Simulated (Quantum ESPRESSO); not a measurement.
# BN (F-43m): potentials for phonons, part 2 of 3

Wanted: the same phonon run on BN (F-43m) at several levels.

Quantum ESPRESSO 7.5; DFT LDA, scalar-relativistic, plane waves, PseudoDojo norm-conserving pseudopotentials.

So far. Step 2 (A first look): A gap of 4.4 eV opens on this mesh, so the crystal is taken as an insulator; the start stands at -14 GPa. Step 4 (Self-consistent run for the response): The cell stands at 0.026 GPa, close enough for phonons.

### 5. Linear response at Γ

At q = 0 one unit cell holds all displacements; symmetry groups them into irreducible representations that are solved one by one. The response to a field gives ε∞ and the Born charges, which polar modes need.

File ph.in:

```
phonons
&inputph
   prefix = 'x'
   outdir = './tmp'
   fildyn = 'g.dyn'
   tr2_ph = 1.0d-18
   epsil = .true.
/
0.000000000000 0.000000000000 0.000000000000
```

Started as:

```sh
OMP_NUM_THREADS=1 mpirun -n 4 ph.x -nk 4 -in ph.in > ph.out
```

Log:

```text
[banners, grids, parts of the stress and lines that vanish by symmetry left out]
[banner, memory and clock lines left out]
Program PHONON v.7.5

     ./tmp/x.save/

     IMPORTANT: XC functional enforced from input :
     Exchange-correlation= PW
                           (   1   4   0   0   0   0   0)
     Any further DFT definition will be discarded
     Please, verify this is what you really want

     G-vector sticks info

     Reading collected, re-writing distributed wavefunctions in ./tmp/

     Number and degeneracy of irreps per q-point
       N         xq(1)         xq(2)         xq(3)   N irreps
       1   0.000000000   0.000000000   0.000000000       2
        3   3

     Calculation of q =    0.0000000   0.0000000   0.0000000

     phonons

     bravais-lattice index     =            0
     lattice parameter (alat)  =       4.7855  a.u.
     unit-cell volume          =      77.4942 (a.u.)^3
     number of atoms/cell      =            2
     number of atomic types    =            2
     kinetic-energy cut-off    =      84.0000  Ry
     charge density cut-off    =     336.0000  Ry
     convergence threshold     =      1.0E-18
     beta                      =       0.7000
     number of iterations used =            4
     Exchange-correlation= PW
                           (   1   4   0   0   0   0   0)

     celldm(1)=    4.78551  celldm(2)=    0.00000  celldm(3)=    0.00000
     celldm(4)=    0.00000  celldm(5)=    0.00000  celldm(6)=    0.00000

     crystal axes: (cart. coord. in units of alat)
               a(1) = (  0.0000  0.7071  0.7071 )
               a(2) = (  0.7071  0.0000  0.7071 )
               a(3) = (  0.7071  0.7071  0.0000 )

     reciprocal axes: (cart. coord. in units 2 pi/alat)
               b(1) = ( -0.7071  0.7071  0.7071 )
               b(2) = (  0.7071 -0.7071  0.7071 )
               b(3) = (  0.7071  0.7071 -0.7071 )

     Atoms inside the unit cell:

     Cartesian axes

     site n.  atom      mass           positions (alat units)
        1  B      10.8100   tau(    1) = (    0.00000    0.00000    0.00000  )
        2  N      14.0070   tau(    2) = (    1.06066    1.06066    1.06066  )

     Computing dynamical matrix for
                    q = (   0.0000000   0.0000000   0.0000000 )

     25 Sym.Ops. (with q -> -q+G )

     G cutoff =  194.9107  (   7991 G-vectors)     FFT grid: ( 27, 27, 27)
     number of k points=    47
                       cart. coord. in units 2pi/alat
        k(    1) = (   0.0000000   0.0000000   0.0000000), wk =   0.0020000
        k(    2) = (   0.0707107   0.0707107  -0.0707107), wk =   0.0160000
        k(    3) = (   0.1414214   0.1414214  -0.1414214), wk =   0.0160000
        [... further k-points left out ...]

     PseudoPot. # 1 for B  read from file:
     ./pseudo/B.upf
     Pseudo is Norm-conserving + core correction, Zval =  3.0
     Using radial grid of 1498 points,  4 beta functions with:
                l(1) =   0
                l(2) =   0
                l(3) =   1
                l(4) =   1

     PseudoPot. # 2 for N  read from file:
     ./pseudo/N.upf
     Pseudo is Norm-conserving + core correction, Zval =  5.0
     Using radial grid of 1058 points,  4 beta functions with:
                l(1) =   0
                l(2) =   0
                l(3) =   1
                l(4) =   1

     Mode symmetry, T_d (-43m)  point group:

     Electric field:
     Dielectric constant
     Born effective charges as d Force / d E

     Atomic displacements:
     There are    2 irreducible representations

     Representation     1      3 modes -  To be done

     Representation     2      3 modes -  To be done

     Alpha used in Ewald sum =   2.8000

     Electric Fields Calculation

      iter #   1   av.it.:   6.6
      thresh= 1.000E-02 alpha_mix =  0.700 |ddv_scf|^2 =  4.982E-08

      iter #   2   av.it.:  10.7
      thresh= 2.232E-05 alpha_mix =  0.700 |ddv_scf|^2 =  4.938E-10

      iter #   3   av.it.:  11.0
      thresh= 2.222E-06 alpha_mix =  0.700 |ddv_scf|^2 =  2.579E-11

      iter #   4   av.it.:  11.1
      thresh= 5.079E-07 alpha_mix =  0.700 |ddv_scf|^2 =  9.148E-14

      iter #   5   av.it.:  10.3
      thresh= 3.025E-08 alpha_mix =  0.700 |ddv_scf|^2 =  1.931E-16

      iter #   6   av.it.:  10.8
      thresh= 1.390E-09 alpha_mix =  0.700 |ddv_scf|^2 =  1.860E-18

      iter #   7   av.it.:  10.9
      thresh= 1.364E-10 alpha_mix =  0.700 |ddv_scf|^2 =  6.842E-21

     End of electric fields calculation

          Dielectric constant in cartesian axis

          (       4.508443394      -0.000000000       0.000000000 )
          (      -0.000000000       4.508443394      -0.000000000 )
          (       0.000000000      -0.000000000       4.508443394 )

          Effective charges (d Force / dE) in cartesian axis without acoustic sum rule applied (asr)

           atom    1  B     Mean Z*:        1.87823
      Ex  (        1.87823       -0.00000       -0.00000 )
      Ey  (       -0.00000        1.87823       -0.00000 )
      Ez  (       -0.00000       -0.00000        1.87823 )
           atom    2  N     Mean Z*:       -1.87878
      Ex  (       -1.87878        0.00000        0.00000 )
      Ey  (        0.00000       -1.87878        0.00000 )
      Ez  (        0.00000        0.00000       -1.87878 )

          Effective charges Sum: Mean:       -0.00055
             -0.00055        0.00000        0.00000
              0.00000       -0.00055        0.00000
              0.00000        0.00000       -0.00055

          Effective charges (d Force / dE) in cartesian axis with asr applied:
           atom    1  B     Mean Z*:        1.87851
      E*x (        1.87851       -0.00000       -0.00000 )
      E*y (       -0.00000        1.87851       -0.00000 )
      E*z (       -0.00000       -0.00000        1.87851 )
           atom    2  N     Mean Z*:       -1.87851
      E*x (       -1.87851        0.00000        0.00000 )
      E*y (        0.00000       -1.87851        0.00000 )
      E*z (        0.00000        0.00000       -1.87851 )

     Representation #   1 modes #   1   2   3

     Self-consistent Calculation

      iter #   1   av.it.:   7.7
      thresh= 1.000E-02 alpha_mix =  0.700 |ddv_scf|^2 =  1.182E-06

      iter #   2   av.it.:  11.1
      thresh= 1.087E-04 alpha_mix =  0.700 |ddv_scf|^2 =  3.552E-09

      iter #   3   av.it.:  11.1
      thresh= 5.960E-06 alpha_mix =  0.700 |ddv_scf|^2 =  2.483E-10

      iter #   4   av.it.:  11.2
      thresh= 1.576E-06 alpha_mix =  0.700 |ddv_scf|^2 =  1.327E-12

      iter #   5   av.it.:  10.9
      thresh= 1.152E-07 alpha_mix =  0.700 |ddv_scf|^2 =  1.451E-14

      iter #   6   av.it.:  11.1
      thresh= 1.205E-08 alpha_mix =  0.700 |ddv_scf|^2 =  2.394E-17

      iter #   7   av.it.:  10.8
      thresh= 4.893E-10 alpha_mix =  0.700 |ddv_scf|^2 =  1.288E-18

      iter #   8   av.it.:  11.0
      thresh= 1.135E-10 alpha_mix =  0.700 |ddv_scf|^2 =  2.363E-21

     End of self-consistent calculation

     Convergence has been achieved

     Representation #   2 modes #   4   5   6

     Self-consistent Calculation

      iter #   1   av.it.:   6.3
      thresh= 1.000E-02 alpha_mix =  0.700 |ddv_scf|^2 =  3.619E-08

      iter #   2   av.it.:  10.8
      thresh= 1.902E-05 alpha_mix =  0.700 |ddv_scf|^2 =  8.054E-10

      iter #   3   av.it.:  10.8
      thresh= 2.838E-06 alpha_mix =  0.700 |ddv_scf|^2 =  1.551E-11

      iter #   4   av.it.:  10.7
      thresh= 3.938E-07 alpha_mix =  0.700 |ddv_scf|^2 =  3.217E-13

      iter #   5   av.it.:  10.7
      thresh= 5.672E-08 alpha_mix =  0.700 |ddv_scf|^2 =  8.565E-16

      iter #   6   av.it.:  11.3
      thresh= 2.927E-09 alpha_mix =  0.700 |ddv_scf|^2 =  1.528E-18

      iter #   7   av.it.:  10.4
      thresh= 1.236E-10 alpha_mix =  0.700 |ddv_scf|^2 =  1.140E-19

     End of self-consistent calculation

     Convergence has been achieved

     Number of q in the star =    1
     List of q in the star:
          1   0.000000000   0.000000000   0.000000000

          Dielectric constant in cartesian axis

          (       4.508443394      -0.000000000       0.000000000 )
          (      -0.000000000       4.508443394      -0.000000000 )
          (       0.000000000      -0.000000000       4.508443394 )

          Effective charges (d Force / dE) in cartesian axis without acoustic sum rule applied (asr)

           atom    1  B     Mean Z*:        1.87823
      Ex  (        1.87823       -0.00000       -0.00000 )
      Ey  (       -0.00000        1.87823       -0.00000 )
      Ez  (       -0.00000       -0.00000        1.87823 )
           atom    2  N     Mean Z*:       -1.87878
      Ex  (       -1.87878        0.00000        0.00000 )
      Ey  (        0.00000       -1.87878        0.00000 )
      Ez  (        0.00000        0.00000       -1.87878 )

          Effective charges Sum: Mean:       -0.00055
             -0.00055        0.00000        0.00000
              0.00000       -0.00055        0.00000
              0.00000        0.00000       -0.00055

          Effective charges (d Force / dE) in cartesian axis with asr applied:
           atom    1  B     Mean Z*:        1.87851
      E*x (        1.87851       -0.00000       -0.00000 )
      E*y (       -0.00000        1.87851       -0.00000 )
      E*z (       -0.00000       -0.00000        1.87851 )
           atom    2  N     Mean Z*:       -1.87851
      E*x (       -1.87851        0.00000        0.00000 )
      E*y (        0.00000       -1.87851        0.00000 )
      E*z (        0.00000        0.00000       -1.87851 )

     Diagonalizing the dynamical matrix

     q = (    0.000000000   0.000000000   0.000000000 )

 **************************************************************************
     freq (    1) =       0.045171 [THz] =       1.506732 [cm-1]
     freq (    2) =       0.045171 [THz] =       1.506732 [cm-1]
     freq (    3) =       0.045171 [THz] =       1.506732 [cm-1]
     freq (    4) =      32.037992 [THz] =    1068.672389 [cm-1]
     freq (    5) =      32.037992 [THz] =    1068.672389 [cm-1]
     freq (    6) =      32.037992 [THz] =    1068.672389 [cm-1]
 **************************************************************************

     Mode symmetry, T_d (-43m)  point group:

     freq (   1-   3) =          1.5  [cm-1]   --> T_2  G_15 P_4   I+R
     freq (   4-   6) =       1068.7  [cm-1]   --> T_2  G_15 P_4   I+R
```

The job ended after 14 s (4 MPI ranks of Intel Xeon Platinum 8559C (Emerald Rapids), shared host; 56 s of CPU time).

Read from the output:

- miss of the charge sum rule: 5.50e-4 e
- largest acoustic frequency at the zone centre before the sum rule: 1.51 cm⁻¹
- highest optical zone-centre mode (no LO-TO term): 1069 cm⁻¹
- lowest optical zone-centre mode: 1069 cm⁻¹
- mean high-frequency dielectric constant: 4.508
- largest Born charge in size (third of the trace): 1.879 e

Born charge (rows field, columns displacement), before the sum rule (e), principal values of the symmetric part by kind of site:

```csv
atom,atoms with these values,low,middle,high,mean
B1,1,1.88,1.88,1.88,1.88
N2,1,-1.88,-1.88,-1.88,-1.88
```

In full for N2:

```
-1.88  0.00  0.00
 0.00 -1.88  0.00
 0.00  0.00 -1.88
```

High-frequency dielectric tensor:

```
4.51 0.00 0.00
0.00 4.51 0.00
0.00 0.00 4.51
```

The acoustic modes at Γ come out as far as 1.5 cm⁻¹ from zero, where they should vanish, a small numerical error; the Born charges miss their sum rule by 5.5e-4 e, which is good.

### 6. Modes with the sum rule

A rigid shift of the crystal must cost nothing, but grids and finite bases break this; the acoustic sum rule is imposed before the matrix is diagonalised again. With Born charges the intensities follow, and the static dielectric tensor.

File dynmat.in:

```
&input
   fildyn = 'g.dyn'
   asr = 'simple'
   fileig = 'dynmat.eig'
   lperm = .true.
/
```

Started as:

```sh
dynmat.x -in dynmat.in > dynmat.out
```

Log:

```text
[banner, memory and clock lines left out]
Program DYNMAT v.7.5

     Reading Dynamical Matrix from file g.dyn
     ...Force constants read
     ...epsilon and Z* read
     A direction for q was not specified:TO-LO splitting will be absent

     Polarizability (A^3 units)
     multiply by 0.460940 for Clausius-Mossotti correction
         3.206102   -0.000000    0.000000
        -0.000000    3.206102   -0.000000
         0.000000   -0.000000    3.206102

     IR activities are in (D/A)^2/amu units

# mode   [cm-1]    [THz]      IR
    1      0.00    0.0000    0.0000
    2      0.00    0.0000    0.0000
    3      0.00    0.0000    0.0000
    4   1068.67   32.0380   13.3436
    5   1068.67   32.0380   13.3436
    6   1068.67   32.0380   13.3436

Electronic dielectric permittivity tensor (relative, adimensional)
         4.508443   -0.000000    0.000000
        -0.000000    4.508443   -0.000000
         0.000000   -0.000000    4.508443

 ... with zone-center polar mode contributions
         6.678467    0.000000    0.000000
         0.000000    6.678467    0.000000
         0.000000    0.000000    6.678467
```

It took 0.65 s on 1 thread.

Numbers from this step:

```yaml
mean_static_dielectric_constant: 6.678
```

Unit eigenvectors of the mass-weighted matrix after the sum rule; no LO-TO term. Modes at Γ, with each element's share of the kinetic energy:

```csv
mode,frequency (cm⁻¹),symmetry,B %,N %
1,0.0,acoustic,44,56
2,0.0,acoustic,44,56
3,0.0,acoustic,44,56
4,1068.7,T2,56,44
5,1068.7,T2,56,44
6,1068.7,T2,56,44
```

Displacements in mode 4 (1068.7 cm⁻¹), the largest set to 1:
```
B1   0.00  1.00  0.00
N2   0.00 -0.77  0.00
```

Degenerate modes summed, no LO-TO term. Lines of the infrared spectrum (strongest = 100):

```csv
position (cm⁻¹),lines merged,label,"IR intensity, relative"
1069,3,T2,100
```

Static dielectric tensor (ions relaxed, fixed cell):

```
6.68 0.00 0.00
0.00 6.68 0.00
0.00 0.00 6.68
```

The rule moves no optical mode by more than 0.1 cm⁻¹.

### 7. Modes along a direction of q (1 0 0)

A longitudinal polar mode sets up a macroscopic field that stiffens it; the term hangs on the direction from which q goes to zero.

File dynmat.in:

```
&input
   fildyn = 'g.dyn'
   asr = 'simple'
   fileig = 'dynmat.eig'
   q(1) = 1.0
   q(2) = 0.0
   q(3) = 0.0
/
```

Started as:

```sh
dynmat.x -in dynmat.in > dynmat.out
```

Log:

```text
[banner, memory and clock lines left out]
Program DYNMAT v.7.5

     Reading Dynamical Matrix from file g.dyn
     ...Force constants read
     ...epsilon and Z* read

     Polarizability (A^3 units)
     multiply by 0.460940 for Clausius-Mossotti correction
         3.206102   -0.000000    0.000000
        -0.000000    3.206102   -0.000000
         0.000000   -0.000000    3.206102

     IR activities are in (D/A)^2/amu units

# mode   [cm-1]    [THz]      IR
    1     -0.00   -0.0000    0.0000
    2      0.00    0.0000    0.0000
    3      0.00    0.0000    0.0000
    4   1068.67   32.0380   13.3436
    5   1068.67   32.0380   13.3436
    6   1300.68   38.9933   13.3436
```

Elapsed: 0.65 s, on 1 thread.

Numbers from this step:

```yaml
highest_mode_moved_by_the_lo_to_term: 1301 cm⁻¹
```

Zone-centre frequencies as printed; negative means imaginary. Modes:

```csv
mode,frequency (cm⁻¹)
1,0
2,0
3,0
4,1069
5,1069
6,1301
```

The field moves one mode, from 1069 to 1301 cm⁻¹; the others stay.

### 8. Relaxing the cell and atoms, LDA, GBRV ultrasoft

Each level has its own equilibrium cell, and frequencies belong to that cell.

The potential files change with the level, under the same file names as before.

This step: DFT LDA, scalar-relativistic, plane waves, GBRV ultrasoft pseudopotentials (Quantum ESPRESSO 7.5).

File relax.in:

```
&control
   calculation = 'vc-relax'
   prefix = 'x'
   outdir = './tmp'
   pseudo_dir = './pseudo'
   tprnfor = .true.
   tstress = .true.
   forc_conv_thr = 2.0d-05
   etot_conv_thr = 1.0d-07
   nstep = 40
/
&system
   ibrav = 0
   nat = 2
   ntyp = 2
   ecutwfc = 54
   ecutrho = 324.0
   occupations = 'fixed'
   nbnd = 6
/
&electrons
   conv_thr = 1.0d-11
   mixing_beta = 0.7
   electron_maxstep = 100
/
&ions
/
&cell
   press_conv_thr = 0.2
/
ATOMIC_SPECIES
 B      10.8100  B.upf
 N      14.0070  N.upf
CELL_PARAMETERS angstrom
     0.000000000    1.790664541    1.790664541
     1.790664541    0.000000000    1.790664541
     1.790664541    1.790664541    0.000000000
ATOMIC_POSITIONS crystal
 B      0.000000000   0.000000000   0.000000000
 N      0.750000000   0.750000000   0.750000000
K_POINTS automatic
 10 10 10 0 0 0
```

Started as:

```sh
OMP_NUM_THREADS=1 mpirun -n 4 pw.x -nk 4 -in relax.in > relax.out
```

Log:

```text
[banners, grids, parts of the stress and lines that vanish by symmetry left out]
[banner, memory and clock lines left out]
Program PWSCF v.7.5

[...]
kinetic-energy cutoff     =      54.0000  Ry
     charge density cutoff     =     324.0000  Ry
     scf convergence threshold =      1.0E-11
[...]
energy convergence thresh.=      1.0E-07
     force convergence thresh. =      2.0E-05
     press convergence thresh. =      2.0E-01
     Exchange-correlation= SLA  PZ   NOGX NOGC
                           (   1   1   0   0   0   0   0)
[...]
24 Sym. Ops. (no inversion) found
[...]
number of k points=    47
[...]
End of self-consistent calculation
[...]
highest occupied, lowest unoccupied level (ev):    11.3750   15.7547
!    total energy              =     -26.74393299 Ry
[...]
convergence has been achieved in  11 iterations
[...]
scf convergence threshold =      1.0E-13
[...]
press convergence thresh. =      2.0E-01
     Exchange-correlation= SLA  PZ   NOGX NOGC
                           (   1   1   0   0   0   0   0)
[...]
24 Sym. Ops. (no inversion) found
[...]
number of k points=    47
[...]
c_bands:  1 eigenvalues not converged
     c_bands:  2 eigenvalues not converged
[...]
End of self-consistent calculation
[...]
highest occupied, lowest unoccupied level (ev):    11.3410   15.7182
!    total energy              =     -26.74393955 Ry
[...]
convergence has been achieved in  11 iterations
[...]
atom    1 type  1   force =     0.00000000    0.00000000    0.00000000
     atom    2 type  2   force =    -0.00000000    0.00000000    0.00000000
     Total force =     0.000000     Total SCF correction =     0.000000
[...]
total   stress  (Ry/bohr**3)                   (kbar)     P=        0.02
[...]
XML data file, charge density, pseudopotentials, collected wavefunctions
```

The job ended after 3.8 s (4 MPI ranks; 14 s of CPU time).

Little changed from the start: no atom moved by 0.005 Å and no cell edge by 0.1 %.

This step gave:

```
volume per atom   : 5.754 Å³
pressure          : 0.002 GPa
gap on the k-mesh : 4.377 eV
```

The volume changes by +0.2 % from the cell with which this run began.

### 9. Ground state, LDA, GBRV ultrasoft

File scf.in:

```
&control
   calculation = 'scf'
   prefix = 'x'
   outdir = './tmp'
   pseudo_dir = './pseudo'
   tprnfor = .true.
   tstress = .true.
/
&system
   ibrav = 0
   nat = 2
   ntyp = 2
   ecutwfc = 45.0
   ecutrho = 270.0
   occupations = 'fixed'
   nbnd = 6
/
&electrons
   conv_thr = 1.0d-12
   mixing_beta = 0.7
   electron_maxstep = 100
/
ATOMIC_SPECIES
 B      10.8100  B.upf
 N      14.0070  N.upf
CELL_PARAMETERS angstrom
     0.000000000    1.791905782    1.791905782
     1.791905782    0.000000000    1.791905782
     1.791905782    1.791905782    0.000000000
ATOMIC_POSITIONS crystal
 B      0.000000000   0.000000000   0.000000000
 N      0.750000000   0.750000000   0.750000000
K_POINTS automatic
 10 10 10 0 0 0
```

Started as:

```sh
OMP_NUM_THREADS=1 mpirun -n 4 pw.x -nk 4 -in scf.in > scf.out
```

Log:

```text
[banners, grids, parts of the stress and lines that vanish by symmetry left out]
[banner, memory and clock lines left out]
Program PWSCF v.7.5

[...]
kinetic-energy cutoff     =      45.0000  Ry
     charge density cutoff     =     270.0000  Ry
     scf convergence threshold =      1.0E-12
[...]
Exchange-correlation= SLA  PZ   NOGX NOGC
                           (   1   1   0   0   0   0   0)
[...]
24 Sym. Ops. (no inversion) found
[...]
number of k points=    47
[...]
End of self-consistent calculation
[...]
highest occupied, lowest unoccupied level (ev):    11.3421   15.7188
!    total energy              =     -26.74353527 Ry
[...]
convergence has been achieved in  13 iterations
[...]
atom    1 type  1   force =    -0.00000000    0.00000000   -0.00000000
     atom    2 type  2   force =     0.00000000    0.00000000    0.00000000
     Total force =     0.000000     Total SCF correction =     0.000000
[...]
total   stress  (Ry/bohr**3)                   (kbar)     P=        2.76
[...]
XML data file, charge density, pseudopotentials, collected wavefunctions
```

The job ended after 2 s (4 MPI ranks).

This step gave:

```yaml
pressure: 0.2760 GPa
```

(Part 2 of 3 ends here.)

[Host names and launcher messages were left out of these logs when they were recorded.]

[Logs are printed without paths, hosts, clocks, repeated set-up lines and the standing remarks that a program may print on its own settings, such as how far it seeks lower states.]

[Hosts, paths, dates, database ids (printed as entryN), source tags and the programs' standing remarks are cut or masked in the printed files.]
